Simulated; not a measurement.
# NaLiH2Pd (model structure): what the settings do to the optical spectrum, part 2 of 2

Aim: to see which settings the spectrum of NaLiH2Pd (model structure) depends on, and what each costs. The cell was made here by substitution or stacking, whether or not such a phase is known.

DFT, PBE, plane-wave PAW, default files, scalar-relativistic, independent-particle optical response without local fields.

So far: Starting point; Relaxation; Spectrum; Biaxial strain, x -4.0 %, y -4.0 %; Uniaxial strain, x -4.0 %; Settings drawn wide.

## 6. Settings drawn wide (continued)

The absorbance of the free sheet has structure finer than the step of the table below, so its rows give means over 0.5 eV, whole bins alone (the curve runs from 0.3 to 12 eV). Peaks (eV: height): base run 1.30: 9.81, 3.45: 2.55, 6.95: 7.05, 9.35: 6.60, 10.15: 7.78, 11.20: 8.15; settings drawn wide 1.30: 9.84, 3.45: 2.57, 6.95: 6.98, 9.35: 6.66, 10.15: 7.76, 11.20: 8.14.

The runs together. Table of absorbance of the free sheet by photon energy; means over each step:

| photon energy (eV) | base run (%) | settings drawn wide (%) |
| --- | --- | --- |
| 1.0 | 7.36 | 7.42 |
| 1.5 | 6.47 | 6.50 |
| 2.0 | 2.07 | 2.06 |
| 2.5 | 1.66 | 1.68 |
| 3.0 | 1.99 | 1.99 |
| 3.5 | 2.11 | 2.11 |
| 4.0 | 1.52 | 1.53 |
| 4.5 | 1.15 | 1.16 |
| 5.0 | 1.27 | 1.26 |
| 5.5 | 1.33 | 1.34 |
| 6.0 | 2.50 | 2.53 |
| 6.5 | 3.81 | 3.78 |
| 7.0 | 6.11 | 6.11 |
| 7.5 | 4.76 | 4.78 |
| 8.0 | 4.63 | 4.65 |
| 8.5 | 4.45 | 4.43 |
| 9.0 | 4.59 | 4.61 |
| 9.5 | 5.86 | 5.85 |
| 10.0 | 6.49 | 6.51 |
| 10.5 | 6.95 | 6.95 |
| 11.0 | 7.40 | 7.42 |
| 11.5 | 5.42 | 5.39 |

The strongest peak stays at 1.28 eV, at 1.4 times the base run's time.

## 7. Spin-orbit coupling

Spin-orbit coupling splits p, d and f bands, most on heavy atoms, and doubles the states to solve for.

This step: DFT, PBE, plane-wave PAW, default files, with spin-orbit coupling, independent-particle optical response without local fields.

input.yaml

```yaml
crystal:
  lattice:
    - [3.2860923912, 0.0, 0.0]
    - [3.2860923912, 3.2860923912, 0.0]
    - [0.0, 0.0, 30.9893092429]
  atoms:
    - { symbol: Pd, position: [0.0, 0.0, 0.3089104418] }
    - { symbol: Na, position: [0.0, 0.5, 0.3657170803] }
    - { symbol: Li, position: [0.0, 0.5, 0.2658535048] }
    - { symbol: H, position: [0.0, 0.0, 0.2552766737] }
    - { symbol: H, position: [0.0, 0.0, 0.3648107521] }
  periodic: [true, true, false]
kpoints:
  mp_grid: { grid: [15, 15, 1] }
scf:
  occupations: { method: fermi_dirac, width: 0.05 }
hamiltonian:
  xc: pbe
  pseudopotentials: { kind: paw_fr }
magnetization:
  noncollinear: true
  spin_orbit: true
output:
  optics:
    e_range: [0, 12]
    de: 0.05
    sigma: 0.1
    drude_damping: 0.1
    nscf_kmesh: { grid: [22, 22, 1] }
    bands: { spectra_wanted_up_to: 12 }
```

The run is started by

```sh
dft run input.yaml --threads 4 --pin off --max-ram 8192MiB --backend cpu --events-out ev --progress --plain --runs-dir out
```

Numbers of over 12 decimals in the logs are rounded to 6 here.

Output:

```text
[...]
Crystal: 5 atoms, lattice volume = 334.635 Å³
Basis set: ecut = 420 eV, 6655 PW (Γ)
Bands: 42, of which v1, the nominal top of the filled ones, is band 32 counted from 1 (31 counted from 0)
[...]
k-points: 36 of 225
[...]
SCF 1 converged in 16 iterations: F = -8699.105224 eV  dr2 = 3.54e-12
[...]
SCF converged after 16 iterations
Magnetization: |M| = 0.0000 μB,  M = (+0.0000, +0.0000, +0.0000) μB
[...]
Free energy (F): -8699.105224 eV
[...]
Fermi energy:    -2.067301 eV
[...]
(head of the table of spectra)
# intraband_term = drude
# n_periodic_directions = 2
[...]
# eps1_interband_at_0_completed(xx yy zz) = 6.089313 6.089313 1.864274
# k_sum = mesh_cells
# eps2_relative_error = 0.0014
# drude_weight_relative_error = 0.0013
# eps1_interband_at_0_relative_error = 0.0079
# f_sum_interband_n_eff(xx yy zz) = 10.518921 10.518921 12.051564
# f_sum_interband_n_eff_momentum_only(xx yy zz) = 7.370349 7.370349 8.369278
# fermi_ev = -2.092225
# fermi_mp_grid = 22 22 1
# fermi_mp_shift = 0 0 0
# occupation_method = fermi_dirac
# smearing_width_ev = 5e-2
# drude_damping_ev = 1e-1
[...]
# drude_plasma_energy_ev(xx yy zz) = 1.666755 1.666755 0.000000
# f_sum_intraband_n_eff(xx yy zz) = 0.674218 0.674218 0.000000
# f_sum_n_eff(xx yy zz) = 11.193139 11.193139 12.051564 of n_electrons = 32.000000
```

Elapsed: 4.2 min, on 4 threads of AMD EPYC 9R45, shared host; peak memory 6.6 GiB.

Read-outs, printed or worked out from the files:

```
strongest absorbance peak                           : 1.267 eV
peak absorbance                                     : 9.829 %
bands summed                                        : 153
spectra valid up to                                 : 17.81 eV
program's estimate of the k-sum error in Im epsilon : 0.14 %
electrons in the f-sum                              : 11.19
```

The absorbance of the free sheet has structure finer than the step of the table below, so its rows give means over 0.25 eV, whole bins alone (the curve runs from 0.3 to 12 eV). Peaks (eV: height): base run 1.300: 9.81, 3.450: 2.55, 6.950: 7.05, 9.350: 6.60, 10.150: 7.78, 11.200: 8.15; spin-orbit coupling 1.250: 9.78, 6.950: 6.97, 9.350: 6.46, 11.150: 7.77.

The runs together. Table of absorbance of the free sheet by photon energy; means over each step:

| photon energy (eV) | base run (%) | spin-orbit coupling (%) |
| --- | --- | --- |
| 0.50 | 4.65 | 4.77 |
| 0.75 | 6.58 | 6.58 |
| 1.00 | 7.02 | 7.04 |
| 1.25 | 9.03 | 9.00 |
| 1.50 | 6.34 | 6.18 |
| 1.75 | 3.33 | 3.24 |
| 2.00 | 1.97 | 1.94 |
| 2.25 | 1.48 | 1.48 |
| 2.50 | 1.48 | 1.59 |
| 2.75 | 2.24 | 2.23 |
| 3.00 | 1.91 | 1.85 |
| 3.25 | 2.04 | 2.04 |
| 3.50 | 2.31 | 2.24 |
| 3.75 | 1.56 | 1.64 |
| 4.00 | 1.53 | 1.56 |
| 4.25 | 1.40 | 1.34 |
| 4.50 | 1.08 | 1.15 |
| 4.75 | 1.23 | 1.31 |
| 5.00 | 1.26 | 1.29 |
| 5.25 | 1.26 | 1.27 |
| 5.50 | 1.34 | 1.37 |
| 5.75 | 1.63 | 1.66 |
| 6.00 | 2.39 | 2.30 |
| 6.25 | 3.74 | 3.64 |
| 6.50 | 3.75 | 3.89 |
| 6.75 | 4.29 | 4.29 |
| 7.00 | 6.67 | 6.58 |
| 7.25 | 5.54 | 5.54 |
| 7.50 | 4.55 | 4.65 |
| 7.75 | 4.92 | 4.81 |
| 8.00 | 4.71 | 4.71 |
| 8.25 | 4.20 | 4.31 |
| 8.50 | 4.51 | 4.50 |
| 8.75 | 4.42 | 4.44 |
| 9.00 | 4.37 | 4.39 |
| 9.25 | 5.93 | 5.92 |
| 9.50 | 5.87 | 5.92 |
| 9.75 | 5.33 | 5.41 |
| 10.00 | 6.47 | 6.41 |
| 10.25 | 7.18 | 7.09 |
| 10.50 | 6.98 | 6.98 |
| 10.75 | 7.13 | 7.12 |
| 11.00 | 7.23 | 7.29 |
| 11.25 | 7.43 | 7.04 |
| 11.50 | 5.20 | 5.26 |
| 11.75 | 4.24 | 4.29 |

The strongest peak goes from 1.28 to 1.27 eV, at 7.3 times the base run's time.

## 8. Results

* strongest absorbance peak: 1.28 eV
* peak absorbance: 9.90 %

In the base run the highest peak of the absorbance, the carriers’ rise at the lowest energies apart, is 9.9 % of normally incident light, at 1.28 eV (E ∥ x, up to 12 eV). The carriers' damping of 0.1 eV is typed, not computed; it shapes the response at the lowest energies. In the base run the cell is 31.0 Å high, and the in-plane polarisability is (ε − 1) times that height over 4π; a run in another cell uses its own height. The Fermi-Dirac width of 0.05 eV acts as an electron temperature of 580 K in the carriers' term. Besides steps told in other documents, this task had 1 run with a known fault of program or setting; those not told in a step above aren't shown.

[Logs are printed without paths, hosts, clocks, repeated set-up lines and the standing remarks that a program may print on its own settings, such as how far it seeks lower states.]

[Hosts, paths, dates, database ids (printed as entryN), source tags and the programs' standing remarks are cut or masked in the printed files.]
